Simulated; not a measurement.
# V_Rb in Rb2PtF6 (P-3m1), charge +1, part 2 of 2

Wanted: the geometry of V_Rb at charge +1 in Rb2PtF6 (P-3m1), and the states that it brings. We take a cell of 54 host atoms with 1 Rb taken out.

Plane-wave PAW DFT, PBEsol; relaxation and single points of a defect supercell at fixed charge in a uniform background.

So far: Starting point; Relaxation, PBEsol.

### 3. Levels and charges at this geometry

Level of this step: plane-wave PAW DFT, PBEsol; single point of a charged defect supercell on the structure relaxed with PBEsol.

This run also reports how far each state near the gap is spread.

qp1.point/input.yaml reads:

```yaml
crystal:
  checkpoint: "../qp1.relax_smeared.run"
  host: checkpoint
total_charge: 1
basis:
  ecutwfc: 420
  xc_grid: 2
hamiltonian:
  xc: pbesol
kpoints:
  mp_grid: { grid: [1, 1, 1], shift: [0.25, 0.25, 0.25] }
scf:
  occupations: { method: fermi_dirac, width: 0.01 }
  max_iter: 60
output:
  forces: true
  eigenvalues: true
  charged_corrections:
    epsilon: [2.49, 2.49, 2.36]
    static_epsilon: [6.36, 6.36, 7.24]
    defect_position: [0.333333, 0.333333, 0.355488]
  eigenstates: { localisation: true }
  populations: true
  band_densities: [{ bands: [v1, v1] }, { bands: [c1, c1] }]
  write_density: true
  write_potential: true
  volumetric_format: npy
  elf: true
checkpoint:
  read: "../qp1.relax_smeared.run"
  write: "../qp1.point.run"
  compress: false
  write_wavefunctions: false
  write_every: 100000
```

Command:

```
$ dft run input.yaml --threads 4 --pin off --max-ram 6594MiB --backend cpu --events-out ev --progress --plain --runs-dir out
```

Numbers of over 12 decimals in the logs are rounded to 6 here.

Output:

```text
[...]
crystal.checkpoint: the structure is that of <dir>, a `relax` run, at its step 5: its result, under pbesol at a charge of 1 e; 53 atoms read, 0 with a starting moment; crystal.structure_sha256 for this input is
[...]
Crystal: 53 atoms, lattice volume = 884.083 Å³
Basis set: ecut = 420 eV, 17277 PW (Γ), exchange–correlation on 144×144×144 points (8 copies of the dense FFT grid, shifted against one another)
Bands: 282, of which v1, the nominal top of the filled ones, is band 229 counted from 1 (228 counted from 0)
Symmetry: 1 space group operations
[...]
k-points: 1
[...]
Stability of the state it starts from, as read at its close in the unpolarized treatment: not read negative (Ritz values of 1 − χ₀K, real part plus size of imaginary part, from 1.1 to 1.1, by its mixing steps under no symmetry)
[...]
SCF iter   1: F=—  HF=-138520.534164 eV  |F-HF|=—  |Δ(HF+E_count)|=         —  Δρ=2.38e-6  dr2=8.29e-8  ethr=5.73e-11  ⟨swp⟩=3.0  Hψ=702  notcnv=0
[...]
SCF iter   2: F=-138520.534164 eV  HF=-138520.534164 eV  |F-HF|=4.90e-8  |Δ(HF+E_count)|=   1.28e-9  Δρ=3.25e-6  dr2=5.99e-8  ethr=1.81e-11  ⟨swp⟩=6.0  Hψ=1365  notcnv=0
SCF 1 converged in 2 iterations: F = -138520.534164 eV  dr2 = 5.99e-8
[...]
WARN: The input density's exchange-correlation potential varies sharply where the density is thin. Do not read a vacuum level from v_tot or v_xc, or from such a field of the output density. [...]
SCF converged after 2 iterations
Free energy (F): -138520.534164 eV
[...]
Internal energy: -138520.488570 eV  (E = F + TS)
E sigma→0 (E₀):  -138520.511367 eV
Entropy (-TS):   -0.045594 eV (-0.860 meV/atom)
Fermi energy:    3.577128 eV
[...]
--- Forces (eV/Å), atoms counted from 1 ---
  atom   1  Rb    -0.00054781    -0.00040444    -0.00009674
  atom   2  Rb    -0.00017412    -0.00016612     0.00058164
  [... 6 atoms left out ...]
  atom   9  F     -0.00214087     0.00073041    -0.00137455
  [... 1 atom left out ...]
  atom  11  F     -0.00201619     0.00182446     0.00030050
  atom  12  F      0.00004074    -0.00056974     0.00094758
  atom  13  F      0.00060309    -0.00059591     0.00187811
  [... 1 atom left out ...]
  atom  15  F      0.00182108     0.00072024    -0.00093145
  atom  16  F      0.00174177     0.00251672    -0.00135475
  [... 2 atoms left out ...]
  atom  19  F      0.00041013    -0.00000687    -0.00015447
  [... 1 atom left out ...]
  atom  21  F      0.00012705     0.00018471    -0.00094602
  [... 3 atoms left out ...]
  atom  25  F      0.00077748     0.00005005    -0.00052804
  [... 20 atoms left out ...]
  atom  46  F     -0.00198949     0.00053794     0.00023985
  [... 7 atoms left out ...]
  max |Σ_I F_I| component: 1.10e-5 eV/Å
[...]
F Makov-Payne    = n/a  (the rows are of the electrons' constant alone; dft place-levels tells what screens the charge)
[...]
--- Band table (eV) ---
[...]
--- Löwdin populations: 53 sites ---
  site symbol       q [e]
     0     Rb      8.1668
     1     Rb      8.1668
  [... 6 atoms left out ...]
     8      F      7.4850
  [... 1 atom left out ...]
    10      F      7.4859
    11      F      7.4834
    12      F      7.4833
  [... 1 atom left out ...]
    14      F      7.4850
    15      F      7.4860
  [... 2 atoms left out ...]
    18      F      7.4827
  [... 1 atom left out ...]
    20      F      7.4816
  [... 3 atoms left out ...]
    24      F      7.4827
  [... 20 atoms left out ...]
    45      F      7.4823
  [... 7 atoms left out ...]
  spilling = 0.004220 (of n_electrons = 458.000000)
--- Band densities, each state counted as filled ---
  window                                       electrons  max residual (eV)  cut levels
  bands: [v1, v1]                               2.000000             2.6e-9           0
  bands: [c1, c1]                               2.000000             2.9e-9           0
```

Run time: 10 s. Hardware: 4 threads of Arm Neoverse V2, shared host; peak memory 1.5 GiB; 37 s of CPU time.

From eigenstates.tsv, first k-point; energies on the run's zero. The participation number counts the atoms that a state is spread over, of 53; bands count from 0.

```
spin  band  energy (eV)  occupation  participation  largest share on  share
both   224        3.514        2.00           20.9              Pt33   0.09
both   225        3.531        1.98           19.6              Pt33   0.12
both   226        3.562        1.63           20.2              Pt34   0.10
both   227        3.564        1.56           16.7              Pt34   0.12
both   228        3.567        1.49           17.1               Pt6   0.14
both   229        3.570        1.34           20.5              Pt33   0.10
both   230        6.436        0.00            9.0               Pt6   0.24
both   231        6.463        0.00            9.9              Pt33   0.20
both   232        6.465        0.00            9.0               Pt8   0.21
both   233        6.478        0.00           10.0              Pt34   0.19
both   234        6.543        0.00           18.3              Pt33   0.12
```

Löwdin populations of the atoms near the centre, and their excess over far atoms of the same element, which can also hold differences between inequivalent host sites (the log counts sites from 0):

```
atom  distance from the centre (Å)  electrons  excess
 F21                          3.07      7.482  -0.013
 F19                          3.07      7.483  -0.011
 F25                          3.07      7.483  -0.011
  F9                          3.07      7.485  -0.009
 F12                          3.08      7.483  -0.011
 F15                          3.08      7.485  -0.009
 F13                          3.08      7.483  -0.011
 F16                          3.08      7.486  -0.008
```

ELF in the ac plane at fractional y = 0.333, through the centre, with atoms of Rb and Pt and F within 0.45 Å of it. It is the smooth field of the valence electrons, not physical close to the nuclei.

Ten even steps from '_' (0.00) to '@' (0.86), each cell a mean:
```
______________--##%%%%**::______::**%%####==::==####==..__
____________--%%@@@@@@@@##::____..--++##**::++%%%%@@%%--__
____________**@@@@==++@@@@==______..::==----####**%%%%--__
__________..**@@%%::--%%@@++__________....::##@@@@%%**::__
..__________++@@@@%%%%@@%%--______________..==##%%**::____
##**==..____::**@@@@@@%%==____________________::::..__::**
@@@@@@++..____..--++==::__..==**==::________________==%%@@
++%%@@%%::______________..++%%@@%%++..____________::##@@%%
__++@@%%::______________==%%%%##%%**::::::..______::%%@@++
**%%@@##::____________..++@@%%##%%++--++++--..____..##@@%%
@@@@%%==________________==##%%%%**--==####**==..____--##@@
**++--__________________..--==--::==########==......__::++
________________________________::**######==--++##**--____
________________________________..--++##++::++%%%%@@##::__
__________________________________..::==----####**%%##--__
______________________________________....::##@@@@%%++..__
----..____________________________________..++####++..__..
@@@@##==..__________________________________..::::____==%%
@@@@@@%%==________________::====--..________________==@@@@
::==@@@@++______________::**%%@@%%==______________..##@@%%
--==@@@@==____________..==%%%%%%%%++..::..________..**@@%%
@@@@@@%%::____________..++@@%%**%%++::++==::..______==@@@@
@@@@##==________________==%%@@%%##--==####**--..____..==%%
----..____________::..____--++==::==**##%%##==......____::
```
Columns run along a (10.3 Å), rows up along c (9.6 Å). Atoms in or near the plane, at fractional coordinates: Rb at (0.02, 0.16), Pt at (0.67, 0.00), F at (0.83, 0.39), F at (0.52, 0.10), Rb at (0.33, 0.86), Rb at (0.01, 0.64), Pt at (0.67, 0.50), F at (0.83, 0.89), F at (0.52, 0.62).

Electrostatic potential energy in the ac plane at fractional y = 0.333, through the centre, with atoms of Rb and Pt and F within 0.45 Å of it. With pseudopotentials it is smooth inside the atoms' cores, unlike the true potential.

Ten even steps from '0' (-81 eV) to '9' (11 eV), each cell a mean:
```
99999999988999998620037899999
99999998644789999853467557999
99999997200379999988887445899
99999997100279999999998657999
99999998522589999999999999999
89999999877899999999999999999
56899999999999999999999999986
01689999999999778999999999861
00489999999998545899999999840
02689999999998545876789999862
67899999999999877631258999987
99999999999999998510037999999
99999999999999998620137889999
99999999999999999864467557999
99999999999999999988887445999
99999999999999999999998657999
99999999999999999999999999999
88899999999999999999999999998
23689999999999999999999999985
00379999999999889999999999961
00379999999998556999999999961
33689999999997445887789999985
88899999999999667742258999998
99999999999999998510037999999
```
Columns run along a (10.3 Å; values clipped at the 3rd and 97th percentile), rows up along c (9.6 Å). Atoms in or near the plane, at fractional coordinates: Rb at (0.02, 0.16), Pt at (0.67, 0.00), F at (0.83, 0.39), F at (0.52, 0.10), Rb at (0.33, 0.86), Rb at (0.01, 0.64), Pt at (0.67, 0.50), F at (0.83, 0.89), F at (0.52, 0.62).

Valence density in the ac plane at fractional y = 0.333, through the centre, with atoms of Rb and Pt and F within 0.45 Å of it. It is the smooth field of the valence electrons, not physical close to the nuclei.

Ten steps, logarithmic in the rise over the least value, from '0' (0 e/Å³) to '9' (12 e/Å³), each cell a mean:
```
00000001233210113689974443100
00000013455431012467755786310
00000024666642001234336898410
00000024655642000111124786310
00000013566531000000012343100
22100002344320000000000111112
54310000111101222100000000134
66531000000013565310000001356
56531000000025897422211001356
66521000000025897545542101256
54310000000013565578864100134
22100000000001223689985211112
00000000000000013689974443100
00000000000000002467655786310
00000000000000001233336998410
00000000000000000011124786310
11000000000000000000012343101
43210000000000000000000111123
65531000000000111000000000135
56541000000012454200000000246
56541000000025897422211000246
65431000000026997445432100135
33210000000014675578863100013
11000000010011333689985211001
```
Columns run along a (10.3 Å), rows up along c (9.6 Å). Atoms in or near the plane, at fractional coordinates: Rb at (0.02, 0.16), Pt at (0.67, 0.00), F at (0.83, 0.39), F at (0.52, 0.10), Rb at (0.33, 0.86), Rb at (0.01, 0.64), Pt at (0.67, 0.50), F at (0.83, 0.89), F at (0.52, 0.62).

From the caveats of place-levels on the PBEsol run of this state at one point at (¼, ¼, ¼), each cut to its opening words:

- charge +1: how wide its charge is, is not read beside other atoms or cores, and a band state would take no correction
- charge +1: its displacements don't fall off away from the defect: farther atoms stand 0.058 Å off the host's places

### 4. What came out

| Quantity | Value |
| --- | --- |
| charge | +1 |
| total moment | none, the run has no spin polarisation |
| energy over the lowest state of this charge, uncorrected | 0.04 eV |
| energy gained in the first finished relaxation of this state as set up | 1.27 eV, from the randomly displaced start |
| largest displacement from the ideal sites | 0.25 Å |
| atoms nearest to the centre | F 3.07, F 3.07, F 3.07, F 3.07, F 3.08, F 3.08, F 3.08, F 3.08, F 3.09 Å |
| states at the filling edge | filled in part |

**Reading.** At charge +1 the cell relaxes by 1.27 eV from its start (a figure that depends in part on that start) in its first finished relaxation; after the last one (PBEsol) atoms stand up to 0.25 Å from the ideal sites. place-levels (PBEsol) holds charge +1 at 2 μB (lowest) and 0 μB (0.04 eV over the lowest), and puts (+1/0) at 0.00 eV (with band filling) above the valence top, with a gap of 2.67 eV. Another run of this charge, with another spin or start, lies 0.04 eV lower under PBEsol at one point at (¼, ¼, ¼), a margin that sampling or further relaxation can turn. The energy fell by 1.269 eV from the randomly displaced start; against the sites as typed, Rb5 ends farthest off, by 0.25 Å, once the mean shift is taken out. Under PBEsol at one point at (¼, ¼, ¼), some levels at the filling edge are filled in part, under a smearing of 0.01 eV. Fixed occupations did not converge here, and a width of 0.01 eV did. What this leaves open: one k-point off the zone centre stands for the whole zone; PBEsol makes the gap too small and tends to spread out bound carriers; spin–orbit coupling, which can matter with heavy atoms, is left out.

[Logs are printed without paths, hosts, clocks, repeated set-up lines and the standing remarks that a program may print on its own settings, such as how far it seeks lower states.]

[Hosts, paths, dates, database ids (printed as entryN), source tags and the programs' standing remarks are cut or masked in the printed files.]

[A defect's name tells the site on which it was built; relaxed atoms can leave that site.]

[For some hosts the program warned that the k-mesh of the response run may be too coarse for force constants and the static dielectric constant; such warnings are not shown here.]
